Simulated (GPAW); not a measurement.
Two runs for the S K edge of atom 2 in NaYS2 (R-3m). Run A: GPAW, LDA, full core hole (charged cell), 12-atom cell with 6.9 Å between holes, 3×3×3 k points, dipole transitions, Gaussian full width 0.9 eV up to 4 eV, rising linearly to 3.5 eV at 25 eV. Run B differs in one choice.

Energy from the lowest empty level; intensity scaled to a mean of 1 over the first 20 eV:

```csv
E (eV),A,B
-2.0,0.00,0.00
-1.4,0.00,0.00
-0.8,0.01,0.01
-0.2,0.12,0.10
0.4,0.38,0.33
1.0,0.69,0.63
1.6,0.66,0.60
2.2,0.94,0.68
2.8,1.13,0.92
3.4,1.60,1.16
4.0,1.34,1.53
4.6,1.53,1.23
5.2,1.71,1.51
5.8,1.75,1.66
6.4,1.71,1.61
7.0,1.42,1.66
7.6,1.09,1.52
8.2,0.94,1.23
8.8,0.81,1.03
9.4,0.71,0.89
10.0,0.71,0.78
10.6,0.76,0.77
11.2,0.88,0.82
11.8,0.96,0.93
12.4,0.92,1.04
13.0,0.85,1.02
13.6,0.87,0.91
14.2,0.95,0.85
14.8,1.02,0.88
15.4,1.02,0.94
16.0,0.95,0.99
16.6,0.84,0.99
17.2,0.74,0.92
17.8,0.72,0.83
18.4,0.76,0.75
19.0,0.83,0.72
19.6,0.89,0.74
20.2,0.92,0.80
20.8,0.91,0.85
21.4,0.87,0.88
22.0,0.83,0.88
22.6,0.81,0.86
23.2,0.83,0.82
23.8,0.88,0.79
24.4,0.96,0.78
25.0,1.05,0.81
25.6,1.13,0.87
26.2,1.19,0.97
26.8,1.22,1.08
27.4,1.20,1.18
28.0,1.14,1.25
28.6,1.05,1.28
29.2,0.96,1.26
29.8,0.87,1.20
30.4,0.80,1.11
31.0,0.77,1.00
31.6,0.77,0.89
```

Q: What was changed?
a) the broadening
b) the volume of the cell
c) the size of the supercell
d) the k mesh of the spectrum

(b): run B changes the volume scale from 1 to 0.91. Against the first run the r.m.s. difference is 16 %. A shift of +0.6 eV leaves 8 %. The highest intensity below 16 eV goes from 6.0 eV (1.77) to 5.7 eV (1.67). Other settings could leave a like mark; this is the one that was changed.

Wall times of the underlying runs (GPAW, LDA, NaYS2, cutoff 500 eV), all on 2 MPI ranks of Arm Neoverse V1, shared host:

| run | atoms | k-mesh | spectrum's k-mesh | empty bands | core hole | wall time |
| --- | --- | --- | --- | --- | --- | --- |
| SCF | 4 | 7×7×7 | – | – | – | 2.4 min |
| core-level spectrum | 12 | 2×2×2 | 3×3×3 | 178 | FCH | 7.7 min |
| core-level spectrum | 12 | 2×2×2 | 3×3×3 | 164 | FCH | 6.7 min |

[Banner, clock and machine lines of the logs are left out without a mark of their own.]

[Logs are printed without paths, hosts, clocks, repeated set-up lines and the standing remarks that a program may print on its own settings, such as how far it seeks lower states.]

[Hosts, paths, dates, database ids (printed as entryN), source tags and the programs' standing remarks are cut or masked in the printed files.]

[Lists of maxima count a maximum above −3 eV only where it reaches 4 % of the highest in the window and stands out from its surroundings by 2 % of it (1.5 % where it reaches 55 %); shoulders and weaker maxima are passed over, and of the rest the first, up to two pre-edge ones and the few strongest are named.]
